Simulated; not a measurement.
# Charge state 0 of Si_Al in AlN (F-43m), part 2 of 2

Wanted: the geometry of Si_Al at charge 0 in AlN (F-43m), and the states that it brings. We take a cell of 54 host atoms with 1 Al taken out and 1 Si put in.

Plane-wave PAW DFT, r2SCAN; relaxation and single points of a defect supercell.

So far: Starting point; Relaxation, r2SCAN.

## Step 3: Levels and charges at this geometry

Level of this step: plane-wave PAW DFT, r2SCAN; single point of a neutral defect supercell on the structure relaxed with r2SCAN; PAW set soft_1.

The relaxed structure is kept and the sampling changed to a 2×2×2 shifted mesh. This run also reports how far each state near the gap is spread, and the spin density at the nuclei.

The sampling is now a 2×2×2 shifted mesh.

The input, q0_M1.point/input.yaml:

```yaml
crystal:
  checkpoint: "../q0_M1.relax.run"
  host: checkpoint
basis:
  ecutwfc: 500
  xc_grid: 2
hamiltonian:
  xc: r2scan
  pseudopotentials: { kind: paw, paw: { folder: soft_1 } }
kpoints:
  mp_grid: { grid: [2, 2, 2], shift: [0.5, 0.5, 0.5] }
magnetization:
  spin_polarized: true
  initial_magnetization: 1
  spin_locking: { lock_magnetization: hard }
scf:
  occupations: { method: fermi_dirac, width: 0.01 }
  max_iter: 100
output:
  forces: true
  eigenvalues: true
  charged_corrections:
    epsilon: 4.64
    static_epsilon: 8.51
    defect_position: [0.333333, 0.666667, 0.666667]
  eigenstates: { localisation: true }
  populations: true
  efg: {}
checkpoint:
  read: "../q0_M1.relax.run"
  write: "../q0_M1.point.run"
  compress: false
  write_wavefunctions: false
  write_every: 100000
```

Command:

```
> dft run input.yaml --threads 4 --pin off --max-ram 7536MiB --backend cpu --events-out ev --progress --plain --runs-dir out
```

Numbers of over 12 decimals in the logs are rounded to 6 here.

Output:

```text
[...]
crystal.checkpoint: the structure is that of <dir>, a `relax` run, at its step 6: its result, under r2scan at a charge of 0 e; 54 atoms read, 0 with a starting moment; crystal.structure_sha256 for this input is
[...]
Crystal: 54 atoms, lattice volume = 563.102 Å³
Basis set: ecut = 500 eV, 14331 PW (Γ), exchange–correlation on 144×144×144 points (8 copies of the dense FFT grid, shifted against one another)
Bands: 163, of which v1, the nominal top of the filled ones, is band 109 counted from 1 (108 counted from 0)
Symmetry: 1 space group operations
[...]
k-points: 4 of 8 (time reversal used)
[...]
Stability of the state it starts from, as read at its close in the collinear treatment: not read, because the mixer in use, unlike msr1, does not test its closes by its own steps (another_mixer); its run was given moments
Starting moments: Σ|m| = 1 μB on 54 of 54 sites; this step starts from the density that it was given
[...]
SCF iter  11: F=-25163.707892 eV  HF=-25163.707892 eV  |F-HF|=1.46e-9  |Δ(HF+E_count)|=   3.40e-9  Δρ=1.17e-6 (↑1.17e-6 ↓1.14e-6)  dr2=2.03e-8  dr2_τ=2.25e-10  dr2_m=1.78e-10  M=1.000 μB ∫|m|=1.079 μB  ethr=2.59e-11  ⟨swp⟩=3.0  Hψ=2546  notcnv=0
SCF 1 converged in 11 iterations: F = -25163.707892 eV  dr2 = 2.03e-8
[...]
this state was not tested for a lower state beside it, because the mixer in use, unlike msr1, does not test its closes by its own steps (another_mixer; see scf.mixing.algorithm and scf.lower_state_search)
SCF converged after 11 iterations
Magnetization: 1.0000 μB (109.0000 up, 108.0000 down)
Absolute magnetization: 1.0794 μB (∫|ρ↑−ρ↓|, with the PAW one-centre terms)
[...]
Per-site moments (μB) at R_I (Å): [(0.00182491, 0.770962), (0.000286791, 0.776824), (0.00179263, 0.773577), [... 51 left out ...]
Free energy (F): -25163.707892 eV
[...]
Internal energy: -25163.707892 eV  (E = F + TS)
E sigma→0 (E₀):  -25163.707892 eV
Fermi energy:    10.851875 (↑ 11.049295, ↓ 8.867913) eV
[...]
--- Forces (eV/Å), atoms counted from 1 ---
  atom   1  Al     0.06426301     0.09110488    -0.03879327
  atom   2  N     -0.03426825    -0.04397685    -0.03579989
  [... 2 atoms left out ...]
  atom   5  Al     0.35928028    -0.27624403    -0.24156365
  [... 12 atoms left out ...]
  atom  18  N     -0.05119247    -0.08107245     0.30246995
  [... 2 atoms left out ...]
  atom  21  Al    -0.24774783    -0.27843610     0.35546646
  [... 1 atom left out ...]
  atom  23  Al     0.32296608     0.29686744     0.31884304
  [... 1 atom left out ...]
  atom  25  Al     0.07097716     0.04642842     0.01796780
  [... 4 atoms left out ...]
  atom  30  N     -0.03436413    -0.07925907    -0.03377538
  [... 3 atoms left out ...]
  atom  34  N      0.30460912    -0.08694210    -0.04622536
  atom  35  Si    -0.44289675     0.51723613    -0.44515014
  atom  36  N      0.04310046    -0.35696006     0.04459251
  [... 10 atoms left out ...]
  atom  47  Al     0.01669259     0.04376901     0.06554780
  [... 7 atoms left out ...]
  max |Σ_I F_I| component: 1.55e-2 eV/Å
--- PAW observables at the nuclei: V_zz in 10²¹ V/m², potentials from the cell's mean, atoms counted from 1 ---
  [... 8 lines on atoms farther from the defect left out ...]
  atom   5  Al V_zz =    -1.113938   η = 0.3916   by run symmetry: allowed
            electrostatic potential = -1230.633120 V   contact ρ = 10107.884931 e/Å³   contact ρ_s (e/Å³): all electrons -0.006088, valence -0.006639
  [... 24 lines on atoms farther from the defect left out ...]
  atom  18  N  V_zz =    +2.216858   η = 0.0747   by run symmetry: allowed
[...]
atom  21  Al V_zz =    -1.122190   η = 0.3937   by run symmetry: allowed
[...]
atom  23  Al V_zz =    -1.188512   η = 0.3974   by run symmetry: allowed
[...]
atom  25  Al V_zz =    +0.865356   η = 0.2676   by run symmetry: allowed
[...]
atom  30  N  V_zz =    +2.545520   η = 0.0297   by run symmetry: allowed
[...]
atom  34  N  V_zz =    +2.216084   η = 0.0727   by run symmetry: allowed
[...]
atom  35  Si V_zz =    +0.694186   η = 0.1373   by run symmetry: allowed
[...]
atom  36  N  V_zz =    +2.200567   η = 0.0575   by run symmetry: allowed
[...]
atom  47  Al V_zz =    +0.868739   η = 0.2815   by run symmetry: allowed
[...]
--- Band table (eV; the first three rows and the last of 8) ---
[...]
[... further k-points left out ...]
--- Löwdin populations: 54 sites ---
  site symbol       q [e]    m [muB]
     0     Al      1.8922     0.0155
     1      N      6.0503     0.0014
  [... 2 atoms left out ...]
     4     Al      1.9359     0.0713
  [... 12 atoms left out ...]
    17      N      5.9774     0.0246
  [... 2 atoms left out ...]
    20     Al      1.9360     0.0714
  [... 1 atom left out ...]
    22     Al      1.9388     0.0729
  [... 1 atom left out ...]
    24     Al      1.9034     0.0115
  [... 4 atoms left out ...]
    29      N      5.9755     0.0082
  [... 3 atoms left out ...]
    33      N      5.9774     0.0246
    34     Si      2.7163     0.1196
    35      N      5.9780     0.0250
  [... 10 atoms left out ...]
    46     Al      1.9034     0.0115
  [... 7 atoms left out ...]
  spilling = 0.008622 (of n_electrons = 217.000000)
```

It took 2 min on 4 threads of Arm Neoverse V1, shared host; peak memory 3 GiB.

Under r2SCAN at a 2×2×2 shifted mesh the largest force component on this structure is 0.52 eV/Å, so it isn't at rest in these settings.

From eigenstates.tsv, first k-point; energies on the run's zero. The participation number counts the atoms that a state is spread over, of 54; bands count from 0.

```csv
spin,band,energy (eV),occupation,participation,largest share on,share
down,102,6.366,1.00,27.1,N10,0.09
down,103,6.396,1.00,26.6,N24,0.07
down,104,6.445,1.00,31.0,N38,0.06
down,105,6.472,1.00,26.3,N20,0.08
down,106,6.672,1.00,30.7,N44,0.06
down,107,6.699,1.00,26.7,N24,0.07
down,108,11.652,0.00,40.0,Si35,0.07
down,109,11.862,0.00,50.2,Al29,0.03
down,110,11.880,0.00,49.7,Si35,0.03
down,111,11.954,0.00,51.5,N30,0.03
down,112,12.447,0.00,43.4,Si35,0.05
up,103,6.392,1.00,26.4,N24,0.08
up,104,6.439,1.00,30.3,N38,0.06
up,105,6.465,1.00,26.3,N20,0.08
up,106,6.665,1.00,30.2,N44,0.06
up,107,6.692,1.00,26.6,N24,0.07
up,108,10.668,1.00,17.0,Si35,0.14
up,109,11.795,0.00,50.3,Al33,0.03
up,110,11.810,0.00,50.0,Si35,0.03
up,111,11.880,0.00,49.4,N30,0.04
up,112,12.200,0.00,47.8,Al25,0.03
up,113,12.572,0.00,51.2,Si35,0.03
```

Under r2SCAN at the first k-point of a 2×2×2 shifted mesh, the highest filled state is spin up, spread over 17 of 54 atoms, and the lowest empty one, 0.98 eV above it, is spin down, spread over 40 of 54 atoms.

Löwdin populations of the atoms near the centre, and their excess over far atoms of the same element, which can also hold differences between inequivalent host sites (the log counts sites from 0):

```csv
atom,distance from the centre (Å),electrons,excess
Si35,0.13,2.716,-
N30,1.74,5.975,-0.069
N36,1.83,5.978,-0.067
N34,1.83,5.977,-0.067
N18,1.83,5.977,-0.067
Al23,3.03,1.939,0.043
Al21,3.03,1.936,0.041
Al5,3.03,1.936,0.041
```

The atoms' spheres hold 0.17 of the 1 μB, none over 0.02 μB.

Isotropic hyperfine couplings from the contact spin densities (Fermi contact term with core polarisation, no dipolar part), the largest:

```csv
atom,isotope,distance from the centre (Å),contact spin density (e/Å³),A (MHz)
Si35,29Si,0.13,0.238,-31.3
N34,14N,1.83,0.439,21.0
N18,14N,1.83,0.439,21.0
N36,14N,1.83,0.430,20.6
Al51,27Al,3.10,0.0709,12.2
Al13,27Al,3.11,0.0707,12.2
N4,14N,3.66,0.243,11.6
N22,14N,3.66,0.240,11.5
N6,14N,3.66,0.240,11.5
Al31,27Al,3.10,0.0504,8.7
```

From the caveats of place-levels on the r2SCAN run of this state at a 2×2×2 shifted mesh, each cut to its opening words:

- charge 0 (1 μB): its alignment with the host at atomic sites is doubtful: the mean over the far sites moves by -0.1024 eV from their farther parts to their nearer, more than [...]
- charge 0 (1 μB): flagged: stability check not made

## Step 4: What came out

* charge: 0
* total moment: 1.00 μB, locked in the input
* energy gained in the first finished relaxation of this state as set up: 2.21 eV, from the randomly displaced start
* largest displacement from the ideal sites: 0.15 Å
* neighbours of Si35: N 1.79, N 1.79, N 1.79, N 1.87, Al 2.92, Al 2.92, Al 2.92 Å
* move of Si35 off its site: 0.13 Å
* highest filled state at the first k-point: spin up, spread over 17 of 54 atoms
* lowest empty state at the first k-point: 0.98 eV above it, spin down, spread over 40 of 54 atoms

**Reading.** At charge 0 the cell relaxes by 2.21 eV from its start (a figure that depends in part on that start) in its first finished relaxation; after the last one (r2SCAN) atoms stand up to 0.15 Å from the ideal sites; at the first k-point the highest filled state is spread over 17 of 54 atoms and the lowest empty one lies 0.98 eV above it. place-levels (r2SCAN) holds charge 0 at 1 μB, and puts (+1/0) at 4.37 eV and (0/−1) at 4.71 eV above the valence top, with a gap of 3.92 eV. The energy fell by 2.206 eV from the randomly displaced start; against the sites as typed, N30 ends farthest off, by 0.15 Å, once the mean shift is taken out. Limits: r2SCAN makes the gap too small and tends to spread out bound carriers; force components of up to 0.52 eV/Å remain in a run at the final settings.

[Logs are printed without paths, hosts, clocks, repeated set-up lines and the standing remarks that a program may print on its own settings, such as how far it seeks lower states.]

[Hosts, paths, dates, database ids (printed as entryN), source tags and the programs' standing remarks are cut or masked in the printed files.]

[A defect's name tells the site on which it was built; relaxed atoms can leave that site.]

[For some hosts the program warned that the k-mesh of the response run may be too coarse for force constants and the static dielectric constant; such warnings are not shown here.]
